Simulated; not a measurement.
# Li2H2Pt (model structure): convergence and level of theory in optics

Settings are changed, step by step, from a base run on Li2H2Pt (model structure). The structure is a model built here, which may or may not match a known phase.

Calculated with an electronic-structure code; DFT, PBE, plane-wave PAW, default files, scalar-relativistic, independent-particle optical response without local fields.

### 1. The structure

The cell holds 5 atoms: 1 Pt, 2 Li and 2 H. Cell: a = 3.061 Å, b = 4.328 Å, c = 30.449 Å, α = 90.0°, β = 90.0°, γ = 45.0°. All Pd replaced by Pt in a single layer of Li2H2Pd. Vacuum lies along c. The height across the vacuum is the one that the program set for its solve, not the one typed.

### 2. Relaxation

Spectra hang on bond lengths, so the cell is first brought to its minimum.

This step: DFT, PBE, plane-wave PAW, default files, scalar-relativistic, relaxation.

Input file input.yaml:

```yaml
crystal:
  lattice:
    - [3.06066886, 0.0, 0.0]
    - [3.06066886, 3.06066886, 0.0]
    - [0.0, 0.0, 19.34437535]
  atoms:
    - { symbol: Pt, position: [0.0, 0.0, 0.5] }
    - { symbol: Li, position: [0.0, 0.5, 0.42362588] }
    - { symbol: Li, position: [0.0, 0.5, 0.57637412] }
    - { symbol: H, position: [0.0, 0.0, 0.41406762] }
    - { symbol: H, position: [0.0, 0.0, 0.58593238] }
  periodic: [true, true, false]
kpoints:
  mp_grid: { grid: [12, 12, 1] }
scf:
  occupations: { method: fermi_dirac, width: 0.05 }
hamiltonian:
  xc: pbe
  pseudopotentials: { kind: paw }
output:
  forces: true
  stress: true
relax:
  f_tol: 0.02
  max_steps: 50
  cell: {}
```

Launch:

```console
dft run input.yaml --threads 4 --pin off --max-ram 8192MiB --backend cpu --events-out ev --progress --plain --runs-dir out
```

Numbers of over 12 decimals in the logs are rounded to 6 here.

Output:

```text
[...]
cell:  # Å, volume = 299.1291 Å³
    - [3.134304, 0, 0.0]
    - [3.134304, 3.134304, 0.0]
    - [0.0, 0.0, 30.449233]
  atoms:
    - { symbol: Pt, position: [0, 0, 0.317650] }
    - { symbol: Li, position: [0.0, 0.5, 0.272958] }
    - { symbol: Li, position: [0.0, 0.5, 0.362341] }
    - { symbol: H, position: [0, 0, 0.262670] }
    - { symbol: H, position: [0, 0, 0.372629] }
[key lines of the parts left out:]
SCF converged after 7 iterations
Free energy (F): -12966.362816 eV
Fermi energy:    -1.938569 eV
P = ½ c Tr σ = 0.0204 N/m
```

Run time: 14 s. Hardware: 4 threads of Intel Xeon Platinum 8488C (Sapphire Rapids), shared host; peak memory 0.72 GiB; 49 s of CPU time.

With the open boundary the program solves in a cell lengthened to 30.4 Å along the normal; volumes below are of that cell.

The steps of the relaxation:

```tsv
step	energy less that of the first step (eV)	largest force component (eV/Å)	volume (Å³)
1	0.0000	0.2413	285.24
2	-0.0170	0.0894	287.86
3	-0.0242	0.0484	292.34
4	-0.0227	0.1070	304.04
5	-0.0282	0.0038	298.16
6	-0.0283	0.0010	299.13
7*	-0.0299	0.0010	299.13
```

Relaxation steps marked * repeat the geometry before them on a plane-wave basis chosen anew for their cell, so energy and pressure can jump there. Relaxation step 4 was tried and not accepted.

Forces are held to the 16 operations that the run works with; a distortion that breaks them can't arise in this run.

```tsv
cell as run	before	after	change
a (Å)	3.061	3.134	+2.4 %
b (Å)	4.328	4.433	+2.4 %
```

The atoms that moved most (Å, along periodic axes as changes of fractional coordinates times the final cell, across vacuum about the mean position):

```tsv
atom	dx	dy	dz	length
Li2	0.000	0.000	0.117	0.117
Li3	0.000	0.000	-0.117	0.117
H5	0.000	0.000	0.012	0.012
H4	0.000	0.000	-0.012	0.012
```

The relaxation ends with a largest force component of 9.6e-4 eV/Å.

### 3. Spectrum

With the density converged, the vertical transitions are summed over the zone.

This step: DFT, PBE, plane-wave PAW, default files, scalar-relativistic, independent-particle optical response without local fields.

Input file input.yaml:

```yaml
crystal:
  lattice:
    - [3.1343043553, 0.0, 0.0]
    - [3.1343043553, 3.1343043553, 0.0]
    - [0.0, 0.0, 18.35]
  atoms:
    - { symbol: Pt, position: [0.0, 0.0, 0.5] }
    - { symbol: Li, position: [0.0, 0.5, 0.4258411826] }
    - { symbol: Li, position: [0.0, 0.5, 0.5741588174] }
    - { symbol: H, position: [0.0, 0.0, 0.4087687843] }
    - { symbol: H, position: [0.0, 0.0, 0.5912312157] }
kpoints:
  mp_grid: { grid: [16, 16, 1] }
scf:
  occupations: { method: fermi_dirac, width: 0.05 }
hamiltonian:
  xc: pbe
  pseudopotentials: { kind: paw }
output:
  optics:
    e_range: [0, 20]
    de: 0.05
    sigma: 0.05
    drude_damping: 0.03
    nscf_kmesh: { grid: [22, 22, 1] }
    bands: { spectra_wanted_up_to: 20 }
```

Output:

```text
[...]
Crystal: 5 atoms, lattice volume = 180.268 Å³
Basis set: ecut = 420 eV, 3557 PW (Γ)
Bands: 18, of which v1, the nominal top of the filled ones, is band 13 counted from 1 (12 counted from 0)
[...]
k-points: 45 of 256
[...]
SCF 1 converged in 9 iterations: F = -12966.372187 eV  dr2 = 1.03e-13
[...]
SCF converged after 9 iterations
Free energy (F): -12966.372187 eV
[...]
Fermi energy:    1.013301 eV
[...]
(head of the table of spectra)
# intraband_term = drude
# n_periodic_directions = 2
# eps1_interband_at_0(xx yy zz xy xz yz) = 81.785518 81.785518 2.329058 0.000000 0.000000 0.000000
# eps1_interband_at_0_completed(xx yy zz) = 81.808532 81.808532 2.349271
# k_sum = mesh_cells
# eps2_relative_error = 0.0070
# drude_weight_relative_error = 0.0070
# eps1_interband_at_0_relative_error = 0.0037
# f_sum_interband_n_eff(xx yy zz) = 15.826627 15.826627 17.542155
# f_sum_interband_n_eff_momentum_only(xx yy zz) = 10.858422 10.858422 11.839665
# fermi_ev = 1.041968
# fermi_mp_grid = 22 22 1
# fermi_mp_shift = 0 0 0
# occupation_method = fermi_dirac
# smearing_width_ev = 5e-2
# drude_damping_ev = 3e-2
# drude_plasma_energy_squared_ev2(xx yy zz xy xz yz) = 8.352558 8.352558 0.000000 0.000000 0.000000 0.000000
# drude_plasma_energy_ev(xx yy zz) = 2.890079 2.890079 0.000000
# f_sum_intraband_n_eff(xx yy zz) = 1.092002 1.092002 0.000000
# f_sum_n_eff(xx yy zz) = 16.918628 16.918628 17.542155 of n_electrons = 26.000000
```

It took 40 s on 4 threads; peak memory 1.9 GiB.

Numbers from this step:

```
strongest absorbance peak                           : 10.86 eV
peak absorbance                                     : 23.41 %
bands summed                                        : 85
spectra valid up to                                 : 28.75 eV
program's estimate of the k-sum error in Im epsilon : 0.7 %
electrons in the f-sum                              : 16.92
```

The absorbance of the free sheet, E ∥ x or y has structure finer than the step of the table below, so its rows give means over 0.5 eV, whole bins alone (the curve runs from 0.3 to 20 eV). Peaks (eV: height): 0.45: 14.1, 7.60: 10.9, 8.60: 8.43, 10.85: 23.4, 16.50: 7.29.

The absorbance of the free sheet, E ∥ x or y by photon energy; means over each step:

```tsv
photon energy (eV)	absorbance of the free sheet, E ∥ x or y (%)
1.0	4.71
1.5	2.09
2.0	0.835
2.5	0.557
3.0	0.754
3.5	1.03
4.0	2.26
4.5	1.66
5.0	1.70
5.5	1.92
6.0	2.31
6.5	2.05
7.0	3.17
7.5	7.42
8.0	6.19
8.5	7.34
9.0	5.23
9.5	5.90
10.0	7.10
10.5	8.87
11.0	15.3
11.5	8.02
12.0	4.76
12.5	4.91
13.0	5.01
13.5	4.50
14.0	4.83
14.5	4.07
15.0	4.60
15.5	5.96
16.0	6.12
16.5	6.72
17.0	5.24
17.5	4.14
18.0	3.57
18.5	3.10
19.0	3.25
19.5	3.31
```

### 4. Functional LDA

The cell stays as it is, so only the potential changes with the functional.

This step: DFT, LDA, plane-wave PAW, default files, scalar-relativistic, independent-particle optical response without local fields.

Changes to input.yaml since step 3:

```diff
@@ -16,3 +16,3 @@
 hamiltonian:
-  xc: pbe
+  xc: lda
   pseudopotentials: { kind: paw }
```

Output:

```text
[...]
Crystal: 5 atoms, lattice volume = 180.268 Å³
Basis set: ecut = 420 eV, 3557 PW (Γ)
Bands: 18, of which v1, the nominal top of the filled ones, is band 13 counted from 1 (12 counted from 0)
[...]
k-points: 45 of 256
[...]
SCF 1 converged in 9 iterations: F = -12681.741083 eV  dr2 = 7.37e-13
[...]
SCF converged after 9 iterations
Free energy (F): -12681.741083 eV
[...]
Fermi energy:    0.728021 eV
[...]
(head of the table of spectra)
# intraband_term = drude
# n_periodic_directions = 2
[...]
# eps1_interband_at_0_completed(xx yy zz) = 89.936364 89.936364 2.402120
# k_sum = mesh_cells
# eps2_relative_error = 0.0076
# drude_weight_relative_error = 0.0075
# eps1_interband_at_0_relative_error = 0.0040
# f_sum_interband_n_eff(xx yy zz) = 15.957728 15.957728 17.664591
# f_sum_interband_n_eff_momentum_only(xx yy zz) = 10.940901 10.940901 11.910353
# fermi_ev = 0.753380
# fermi_mp_grid = 22 22 1
# fermi_mp_shift = 0 0 0
# occupation_method = fermi_dirac
# smearing_width_ev = 5e-2
# drude_damping_ev = 3e-2
[...]
# drude_plasma_energy_ev(xx yy zz) = 2.901050 2.901050 0.000000
# f_sum_intraband_n_eff(xx yy zz) = 1.100308 1.100308 0.000000
# f_sum_n_eff(xx yy zz) = 17.058036 17.058036 17.664591 of n_electrons = 26.000000
```

Wall time 36 s (4 threads); peak memory 1.8 GiB.

This step gave:

- strongest absorbance peak: 10.90 eV
- peak absorbance: 20.99 %
- spectra valid up to: 29.09 eV
- program's estimate of the k-sum error in Im epsilon: 0.76 %
- electrons in the f-sum: 17.06

The absorbance of the free sheet has structure finer than the step of the table below, so its rows give means over 0.5 eV, whole bins alone (the curve runs from 0.3 to 20 eV). Peaks (eV: height): base run 0.45: 14.1, 7.60: 10.9, 8.60: 8.43, 10.85: 23.4, 16.50: 7.29; functional LDA 0.40: 14.7, 7.40: 11.5, 10.90: 21.0, 13.70: 6.39, 15.80: 7.33.

The runs together. The absorbance of the free sheet by photon energy; means over each step:

```tsv
photon energy (eV)	base run (%)	functional LDA (%)
1.0	4.71	4.58
1.5	2.09	1.83
2.0	0.835	0.763
2.5	0.557	0.557
3.0	0.754	0.781
3.5	1.03	1.11
4.0	2.26	2.22
4.5	1.66	1.72
5.0	1.70	1.75
5.5	1.92	2.13
6.0	2.31	2.48
6.5	2.05	2.53
7.0	3.17	4.26
7.5	7.42	8.22
8.0	6.19	6.56
8.5	7.34	6.58
9.0	5.23	4.97
9.5	5.90	5.98
10.0	7.10	7.07
10.5	8.87	9.04
11.0	15.3	14.7
11.5	8.02	8.13
12.0	4.76	4.78
12.5	4.91	4.60
13.0	5.01	5.14
13.5	4.50	4.94
14.0	4.83	4.40
14.5	4.07	3.94
15.0	4.60	4.97
15.5	5.96	5.74
16.0	6.12	6.57
16.5	6.72	6.43
17.0	5.24	4.84
17.5	4.14	4.05
18.0	3.57	3.52
18.5	3.10	3.10
19.0	3.25	3.17
19.5	3.31	3.19
```

The strongest peak stays at 10.9 eV, at about the same cost.

### 5. Summary of results

```json
{
 "strongest absorbance peak": "10.9 eV",
 "peak absorbance": "23.4 %"
}
```

What this shows: In the base run the highest peak of the absorbance, the carriers’ rise at the lowest energies apart, is 23.4 % of normally incident light, at 10.86 eV (E ∥ x, up to 20 eV). The carriers' damping of 0.03 eV is typed, not computed; it shapes the response at the lowest energies. Spin-orbit coupling is left out although heavy atoms are present. In the base run the cell is 18.4 Å high, and the in-plane polarisability is (ε − 1) times that height over 4π; a run in another cell uses its own height. The Fermi-Dirac width of 0.05 eV acts as an electron temperature of 580 K in the carriers' term.

[Logs are printed without paths, hosts, clocks, repeated set-up lines and the standing remarks that a program may print on its own settings, such as how far it seeks lower states.]

[Hosts, paths, dates, database ids (printed as entryN), source tags and the programs' standing remarks are cut or masked in the printed files.]
